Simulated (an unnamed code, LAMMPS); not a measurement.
# Which site? a vacancy of O in HfO2 at 9.10 g/cm^3 with crystalline order left by the classical run (78 atoms): runs compared

At which site of HfO2 at 9.10 g/cm^3 with crystalline order left by the classical run (78 atoms) does a vacancy of O cost least, and what about the site decides it?

Computed with the unnamed code: Kohn-Sham DFT, PBE, PAW (set soft_2), plane waves.

### 1. The cell as built

The cell holds 78 atoms: 26 Hf and 52 O. Its edges and angles: a = 9.997 Å, b = 9.997 Å, c = 9.997 Å, α = 90.0°, β = 90.0°, γ = 90.0°. It derives from HfO2. 78 atoms (26 Zr, 52 O) placed at random at 5.32 g/cm³, melted at 5000 K for 10 ps at fixed volume with the Morse and Coulomb pair potential with partial charges (Pedone, Malavasi, Menziani, Cormack and Segre, J. Phys. Chem. B 110, 11780 (2006)). Quenched from 5000 K to 300 K at 50 K/ps and fixed volume, held 5 ps, then minimised at fixed cell. Then Zr was replaced by Hf (the potential has no terms for the new elements, so the cell is a start for a DFT relaxation).

What the set-up can't give: The quench rate of 50 K/ps far exceeds what a furnace or splat quench reaches, so expect more defects and frozen-in strain than in a real sample. The starting topology of bonds comes from the classical model, and needn't be the one that DFT or experiment would give. Only the Γ point is sampled, in a cell whose shortest periodic width is 10 Å. Spin–orbit coupling is left out, which matters for the levels of the heavy elements.

### 2. The reference run

The reference is a single point at the end of the relaxation.

Every defect cell starts from the geometry of this run and is relaxed in the fixed cell.

Its input, with most atom lines left out:

```yaml
crystal:
  lattice:
    - [9.9973, 0.0, 0.0]
    - [0.0, 9.9973, 0.0]
    - [0.0, 0.0, 9.9973]
  atoms:
    - { symbol: Hf, position: [0.72111, 0.89004, 0.61352] }
    - { symbol: Hf, position: [0.47396, 0.09814, 0.01344] }
    - { symbol: Hf, position: [0.82595, 0.14004, 0.89739] }
    - { symbol: Hf, position: [0.18799, 0.41938, 0.09055] }
    - { symbol: Hf, position: [0.65339, 0.66714, 0.30652] }
    - { symbol: Hf, position: [0.98803, 0.59916, 0.49368] }
    - { symbol: Hf, position: [0.99991, 0.7738, 0.80304] }
    [... atom lines 8 to 78 left out ...]
kpoints:
  mp_grid: { grid: [1, 1, 1] }
hamiltonian:
  xc: pbe
scf:
  occupations: { method: fermi_dirac, width: 0.025 }
output:
  forces: true
  stress: true
  populations: true
  dos:
    method: { smearing: { sigma: 0.08 } }
    de: 0.1
    projected: { site_lists: { Hf: [Hf], O: [O] } }
  eigenvalues: true
  write_density: true
  write_potential: true
  volumetric_format: npy
```

- free energy per atom: -5620.4131 eV/atom
- r.m.s. force component: 0.00806 eV/Å
- pressure: -9.62 GPa

Filled and empty levels are parted by 4.04 eV (at Γ alone); a semilocal functional tends to put such gaps too low. In a disordered cell it changes from sample to sample, and tail or defect levels can set it.

### 3. The runs

Each row is one run, on 4 threads of AMD EPYC (Zen 3), shared host. The free energy is the program's total, comparable only between runs with the same functional, potentials and atoms.

| run | atoms | outcome | ionic steps, all passes | free energy (eV) | time | host memory (GiB) |
| --- | --- | --- | --- | --- | --- | --- |
| Single point at the start | 78 | converged | - | -438390.850 | 38 s | 1.7 |
| Relaxation | 78 | converged | 9 | -438392.224 | 4.2 min | 1.8 |
| Single point at the relaxed geometry | 78 | converged | - | -438392.224 | 56 s | 1.8 |
| Vacancy of O, site O51 | 77 | converged | 11 | -437821.375 | 7.1 min | 1.8 |
| Vacancy of O, site O59 | 77 | converged | 12 | -437821.465 | 7.8 min | 1.8 |
| Vacancy of O, site O71 | 77 | converged | 5 | -437820.905 | 3.6 min | 1.8 |
| Vacancy of O, site O64 | 77 | converged | 16 | -437821.432 | 11 min | 1.8 |
| Vacancy of O, site O56 | 77 | converged | 17 | -437821.253 | 11 min | 1.8 |
| Vacancy of O, site O50 | 77 | converged | 18 | -437821.792 | 12 min | 1.8 |
| Vacancy of O, site O32 | 77 | converged | 19 | -437821.378 | 12 min | 1.8 |
| Vacancy of O, site O72 | 77 | converged | 5 | -437821.180 | 3 min | 1.8 |
| Vacancy of O, site O47 | 77 | converged | 17 | -437821.305 | 11 min | 1.8 |

The surroundings of site O50, the cheapest one, after relaxation: 11 atoms, nearest first, with positions taken from that point. Atoms keep their numbers of the cell before the removal, where the removed atom was number 50.

| atom | x | y | z | distance (Å) | bonds |
| --- | --- | --- | --- | --- | --- |
| Hf12 | -0.25 | -1.07 | 1.45 | 1.82 | 6 |
| O51 | 1.61 | 0.06 | 1.05 | 1.92 | 3 |
| O49 | -0.77 | -1.88 | -0.38 | 2.07 | 3 |
| Hf14 | 0.61 | 1.85 | 0.75 | 2.08 | 6 |
| Hf7 | -0.43 | -0.67 | -2.06 | 2.21 | 5 |
| O53 | -0.16 | 2.41 | -1.10 | 2.66 | 3 |
| O28 | -0.50 | 0.83 | 2.54 | 2.72 | 4 |
| O72 | 1.17 | 0.47 | -2.79 | 3.06 | 3 |
| O54 | -2.38 | -0.15 | -1.94 | 3.07 | 3 |
| O31 | -2.80 | -0.52 | 1.38 | 3.17 | 4 |
| O78 | 1.48 | -2.41 | 1.45 | 3.18 | 3 |

The column of bonds counts only the pairs O-Hf within 2.82 Å; other neighbours, such as metal atoms beside each other in a compound, aren't counted, and periodic images can show an atom twice.

### 4. The sites compared

All these cells hold the same atoms, so their energies can be compared with no chemical potential.

| site | neighbours | mean distance (Å) | atoms within 6 Å | energy over the best site (eV) | before relaxation (eV) | gain on relaxing (eV) |
| --- | --- | --- | --- | --- | --- | --- |
| O50 | Hf3 | 2.12 | 73 | 0.00 | 0.03 | 0.70 |
| O59 | Hf4 | 2.31 | 73 | 0.33 | 0.07 | 0.41 |
| O64 | Hf3 | 2.14 | 71 | 0.36 | 0.00 | 0.31 |
| O32 | Hf4 | 2.27 | 70 | 0.41 | 0.04 | 0.29 |
| O51 | Hf2 | 2.00 | 74 | 0.42 | 0.01 | 0.26 |
| O47 | Hf3 | 2.21 | 70 | 0.49 | 0.15 | 0.33 |
| O56 | Hf3 | 2.18 | 74 | 0.54 | 0.32 | 0.45 |
| O72 | Hf3 | 2.14 | 69 | 0.61 | 0.04 | 0.09 |
| O71 | Hf3 | 2.16 | 71 | 0.89 | 0.30 | 0.08 |

Neighbours are those of the relaxed host within 2.83 Å (O-Hf); other pairs aren't counted.

### 5. Outcome

The cheapest site is O50 (3 neighbours, Hf3); the dearest, O71 (3 neighbours, Hf3), costs 0.89 eV more. By coordination the energies over the best site are 0.42 eV with 2 neighbours, 0.00 to 0.89 eV with 3 neighbours and 0.33 to 0.41 eV with 4 neighbours. Relaxation changes the order: the best site before relaxing was O64.

Caveats: Defects are neutral and interact with their images. The defect cells ran without spin polarisation, so cut bonds can't carry moments. In a disordered cell the relaxation can also rearrange atoms far from the site. Only 9 of the 52 O sites were tried; unless symmetry makes the others alike to these, a cheaper one may exist. The stress is far from hydrostatic: its diagonal is -9.7, -11.2, -8.0 GPa, compression counted positive. The pressure of -9.6 GPa says that the cell would shrink at this level of theory.

The DFT runs together took 84 min of wall time.

[Logs are printed without paths, hosts, clocks, repeated set-up lines and the standing remarks that a program may print on its own settings, such as how far it seeks lower states.]

[Hosts, paths, dates, database ids (printed as entryN), source tags and the programs' standing remarks are cut or masked in the printed files.]
